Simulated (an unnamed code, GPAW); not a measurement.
## MoS2 (model structure): second-harmonic generation and kin

Aim: the second-order susceptibility of MoS2 (model structure), which has no centre of inversion. The structure is a model built here, which may or may not match a known phase. The cell is first relaxed with the unnamed code.

Method: DFT, LDA, plane-wave PAW (GPAW data sets), scalar-relativistic, independent-particle second-harmonic generation, in GPAW 26.7.0.

Report form: the programs' logs are mostly left out.

### 1. Starting point

The cell holds 3 atoms: 1 Mo and 2 S. Its edges and angles: a = 3.118 Å, b = 3.118 Å, c = 29.929 Å, α = 90.0°, β = 90.0°, γ = 120.0°. All W replaced by Mo in a single layer of WS2. Vacuum lies along c. The height across the vacuum is the one that the program set for its solve, not the one typed.

### 2. Relaxation

The structure was built or cut out here, so it is relaxed before any spectrum is computed.

This step: DFT, LDA, plane-wave PAW, default files, scalar-relativistic, relaxation (unnamed code).

The input, input.yaml:

```yaml
crystal:
  lattice:
    - [3.1184516073, 2.9e-09, 0.0]
    - [-1.5592258061, 2.7006583109, 0.0]
    - [0.0, 0.0, 19.125]
  atoms:
    - { symbol: Mo, position: [0.0, 0.0, 0.5] }
    - { symbol: S, position: [0.3333333333, 0.6666666667, 0.41988193] }
    - { symbol: S, position: [0.3333333333, 0.6666666667, 0.58011807] }
  periodic: [true, true, false]
kpoints:
  mp_grid: { grid: [8, 8, 1] }
scf:
  occupations: { method: fermi_dirac, width: 0.05 }
hamiltonian:
  xc: lda
output:
  forces: true
  stress: true
  write_density: true
  write_potential: true
  elf: true
  volumetric_format: npy
relax:
  f_tol: 0.02
  max_steps: 50
  cell: {}
```

Launch:

```
$ dft run input.yaml --threads 1 --pin off --max-ram 4096MiB --backend cpu --events-out ev --progress --plain --runs-dir out
```

It took 17 s on 1 thread of Intel Xeon 6975P-C (Granite Rapids), shared host; peak memory 0.43 GiB.

With the open boundary the program solves in a cell lengthened to 29.9 Å along the normal; volumes below are of that cell.

The steps of the relaxation:

```
step  energy less that of the first step (eV)  largest force component (eV/Å)  volume (Å³)
   1                                   0.0000                          0.4345       252.06
   2                                  -0.0069                          0.1618       250.77
   3                                  -0.0091                          0.0031       252.24
  4*                                  -0.0091                          0.0032       252.24
```

Relaxation steps marked * repeat the geometry before them on a plane-wave basis chosen anew for their cell, so energy and pressure can jump there.

Forces are held to the 12 operations that the run works with; a distortion that breaks them can't arise in this run.

```csv
cell as run,before,after,change
a (Å),3.118,3.120,+0.0 %
b (Å),3.118,3.120,+0.0 %
```

The atoms that moved most (Å, along periodic axes as changes of fractional coordinates times the final cell, across vacuum about the mean position):

```
atom     dx     dy      dz  length
  S2  0.000  0.000  -0.021   0.021
  S3  0.000  0.000   0.021   0.021
```

The relaxed structure:

```
Mo S
1.0
     3.11958    0.00000    0.00000
    -1.55979    2.70164    0.00000
     0.00000    0.00000   29.92903
Mo S
1 2
Direct
  0.00000 0.00000 0.31951
  0.33333 0.66667 0.26761
  0.33333 0.66667 0.37140
```

The relaxation ends with a largest force component of 0.0032 eV/Å.

### 3. Ground state

First the ground state: is it a metal or has it a gap?

This step: DFT, LDA, plane-wave PAW (GPAW data sets), scalar-relativistic, ground state (GPAW 26.7.0).

The cell differs from the one that the last finished run ended in (c 29.929 → 19.125 Å).

The input, gs.py:

```python
from ase import Atoms
from ase.dft.bandgap import bandgap
from gpaw import GPAW, PW, FermiDirac

atoms = Atoms(['Mo', 'S', 'S'],
              cell=[[3.119580698446, 0.000000002893, 0.000000000000],
                    [-1.559790351729, 2.701636132563, 0.000000000000],
                    [0.000000000000, 0.000000000000, 19.125000000000]],
              scaled_positions=[[1.000000000000, 0.000000000000, 0.500000000000],
                                [0.333333333333, 0.666666666667, 0.418790318500],
                                [0.333333333333, 0.666666666667, 0.581209681500]],
              pbc=[True, True, False])
atoms.calc = GPAW(mode=PW(400), xc='LDA', kpts={'size': (8, 8, 1), 'gamma': True},
                  occupations=FermiDirac(0.05), maxiter=150, txt='gs.txt')
print('energy (eV)', atoms.get_potential_energy())
print('Fermi level (eV)', atoms.calc.get_fermi_level())
print('valence electrons', atoms.calc.get_number_of_electrons())
print('gap (eV)', bandgap(atoms.calc, output=None)[0])
print('direct gap (eV)', bandgap(atoms.calc, direct=True, output=None)[0])
atoms.calc.write('gs.gpw')
```

Launch:

```
$ OMP_NUM_THREADS=1 python gs.py
```

Numbers from this step:

- energy: -24.70 eV
- Fermi energy: -0.7731 eV
- gap on the k-mesh: 2.138 eV
- direct gap on the mesh: 2.164 eV
- electrons: 26

There is a gap, 2.14 eV on this mesh (points off the mesh can give less).

### 4. Momentum matrix elements

Second-order sums need momentum matrix elements between all pairs of bands on a mesh that isn't folded by the point group.

This step: DFT, LDA, plane-wave PAW (GPAW data sets), scalar-relativistic, bands at fixed density, momentum matrix elements (GPAW 26.7.0).

The input, nlo.py:

```python
from ase.dft.bandgap import bandgap
from gpaw import GPAW, FermiDirac
from gpaw.nlopt.matrixel import make_nlodata

calc = GPAW('gs.gpw').fixed_density(kpts={'size': (24, 24, 1), 'gamma': True}, nbands=32, convergence={'bands': 26},
                                    occupations=FermiDirac(0.001), symmetry={'point_group': False, 'time_reversal': True}, txt='nlo.txt')
print('gap (eV)', bandgap(calc, output=None)[0])
print('direct gap (eV)', bandgap(calc, direct=True, output=None)[0])
print('top band over the Fermi level (eV)', min(calc.get_eigenvalues(kpt=k)[25] for k in range(len(calc.get_ibz_k_points()))) - calc.get_fermi_level())
calc.write('nlo.gpw', mode='all')
make_nlodata('nlo.gpw', ni=1, nf=26).write('mml.npz')
```

Launch:

```
$ OMP_NUM_THREADS=1 python nlo.py
```

Numbers from this step:

| Property | Result |
| --- | --- |
| direct gap on the mesh | 1.848 eV |

### 5. Second-harmonic generation

The second-order response, which needs sums over three bands.

This step: DFT, LDA, plane-wave PAW (GPAW data sets), scalar-relativistic, independent-particle second-harmonic generation (GPAW 26.7.0).

The input, shg.py:

```python
import numpy as np
from gpaw.mpi import world
from gpaw.nlopt.basic import NLOData
from gpaw.nlopt.shg import get_shg

nlodata = NLOData.load('mml.npz', comm=world)
w = np.linspace(0.05, 6, 121)
for pol in ['xxy']:
    x = get_shg(nlodata, freqs=w, eta=0.1, pol=pol, eshift=0, gauge='lg', out_name=f'shg_{pol}.npy')
    np.savetxt(f'shg_{pol}.txt', np.c_[w, x[1].real * 1e12, x[1].imag * 1e12], fmt='%.5g', header='eV, Re and Im chi(2) in pm/V')
```

Launch:

```
$ OMP_NUM_THREADS=1 python shg.py
```

Numbers from this step:

```
largest chi(2) component at low energy : 71.84 nm pm/V
largest chi(2) at a resonance          : 484.8 nm pm/V
```

The |χ(2)(−2ω;ω,ω)|, xxy by pump photon energy:

pump photon energy (eV), |χ(2)(−2ω;ω,ω)|, xxy (nm pm/V) and a bar:
```
     0.25         77 ###
     0.50         96 #####
     0.75        153 #########
     1.00        257 ################
     1.25        266 ################
     1.50        356 ######################
     1.75        220 #############
     2.00        421 ###########################
     2.25        392 #########################
     2.50        347 ######################
     2.75        468 ##############################
     3.00        343 ######################
     3.25        422 ###########################
     3.50        175 ##########
     3.75        149 ########
     4.00         56 ##
     4.25         98 #####
     4.50         74 ###
     4.75         65 ###
     5.00         32 
     5.25         26 
     5.50         56 ##
     5.75         60 ##
     6.00         54 ##
```

### 6. Shift current

Without inversion, absorption moves charge within the cell, which gives a direct current under uniform light.

This step: DFT, LDA, plane-wave PAW (GPAW data sets), scalar-relativistic, independent-particle shift current (GPAW 26.7.0).

The input, shift.py:

```python
import numpy as np
from gpaw.mpi import world
from gpaw.nlopt.basic import NLOData
from gpaw.nlopt.shift import get_shift

nlodata = NLOData.load('mml.npz', comm=world)
w = np.linspace(0.0, 8, 121)
for pol in ['xxy']:
    x = get_shift(nlodata, freqs=w, eta=0.1, pol=pol, eshift=0, Etol=0.01, out_name=f'shift_{pol}.npy')
    np.savetxt(f'shift_{pol}.txt', np.c_[w, x[1].real * 1e6], fmt='%.5g', header='eV, sigma in uA/V^2')
```

Launch:

```
$ OMP_NUM_THREADS=1 python shift.py
```

Numbers from this step:

| Quantity | Value |
| --- | --- |
| largest shift conductivity in size | 31.79 nm uA/V² |

Table of shift-current conductivity, xxy by photon energy:

```
photon energy (eV)  shift-current conductivity, xxy (nm uA/V²)
              0.00                                           0
              0.25                                     -0.0385
              0.50                                     -0.0826
              0.75                                      -0.140
              1.00                                      -0.227
              1.25                                      -0.386
              1.50                                      -0.769
              1.75                                       -2.63
              2.00                                       -8.84
              2.25                                       -8.22
              2.50                                       -9.20
              2.75                                       -30.4
              3.00                                       -7.30
              3.25                                        10.8
              3.50                                        8.10
              3.75                                       -23.9
              4.00                                       -12.3
              4.25                                       -7.94
              4.50                                       -10.2
              4.75                                       -5.19
              5.00                                        2.42
              5.25                                        5.00
              5.50                                        2.92
              5.75                                        6.23
              6.00                                        11.2
              6.25                                        3.00
              6.50                                        1.52
              6.75                                        4.07
              7.00                                        6.12
              7.25                                        4.90
              7.50                                        3.57
              7.75                                        7.36
              8.00                                        5.15
```

### 7. Broadening in the shift current, 0.2 eV

The broadening is typed; it stands in for lifetimes and for the finite mesh, and it sets peak heights.

The input, shift.py:

```python
import numpy as np
from gpaw.mpi import world
from gpaw.nlopt.basic import NLOData
from gpaw.nlopt.shift import get_shift

nlodata = NLOData.load('mml.npz', comm=world)
w = np.linspace(0.0, 8, 121)
for pol in ['xxy']:
    x = get_shift(nlodata, freqs=w, eta=0.2, pol=pol, eshift=0, Etol=0.01, out_name=f'shift_{pol}.npy')
    np.savetxt(f'shift_{pol}.txt', np.c_[w, x[1].real * 1e6], fmt='%.5g', header='eV, sigma in uA/V^2')
```

Launch:

```
$ OMP_NUM_THREADS=1 python shift.py
```

Read-outs, printed or worked out from the files:

| Item | Value |
| --- | --- |
| largest shift conductivity in size | 18.97 nm uA/V² |

Shift-current conductivity, xxy against photon energy:

photon energy (eV), shift-current conductivity, xxy (nm uA/V²) and a bar from the least value:
```
     0.00        0.0 #####################
     0.25       -0.1 #####################
     0.50       -0.2 #####################
     0.75       -0.3 #####################
     1.00       -0.4 #####################
     1.25       -0.7 ####################
     1.50       -1.4 ###################
     1.75       -3.4 #################
     2.00       -6.7 ##############
     2.25       -7.7 ############
     2.50      -10.8 #########
     2.75      -18.7 
     3.00       -7.9 ############
     3.25        5.3 ###########################
     3.50        1.5 #######################
     3.75      -14.5 #####
     4.00       -9.8 ##########
     4.25       -8.1 ############
     4.50       -7.9 ############
     4.75       -4.0 #################
     5.00        1.3 #######################
     5.25        3.8 #########################
     5.50        3.4 #########################
     5.75        5.5 ###########################
     6.00        7.9 ##############################
     6.25        4.1 ##########################
     6.50        2.4 ########################
     6.75        3.8 #########################
     7.00        5.1 ###########################
     7.25        4.4 ##########################
     7.50        4.3 ##########################
     7.75        6.0 ############################
     8.00        5.0 ###########################
```

### 8. What came out

| Quantity | Value |
| --- | --- |
| largest chi(2) component at low energy (second-harmonic generation, xxy) | 71.8 nm pm/V |
| largest shift conductivity in size (shift current) | 31.8 nm uA/V² |
| largest shift conductivity in size (broadening in the shift current, 0.2 eV) | 19.0 nm uA/V² |

What this shows: The largest component at low energy is 71.8 nm pm/V; the highest resonance of the components run reaches 485 nm pm/V on the program's fine grid, a height that hangs on mesh and broadening. Heights and fine structure depend on the k-mesh and the broadening typed. These are independent-particle sums without local fields or excitons, and a gap that is too small makes χ(2) too large. The scripts print values over the cell's volume; the tables give them times the cell height, 1.91 nm.

[Machine, clock and banner lines and Python warnings are left out of the logs.]

[Logs are printed without paths, hosts, clocks, repeated set-up lines and the standing remarks that a program may print on its own settings, such as how far it seeks lower states.]

[Hosts, paths, dates, database ids (printed as entryN), source tags and the programs' standing remarks are cut or masked in the printed files.]
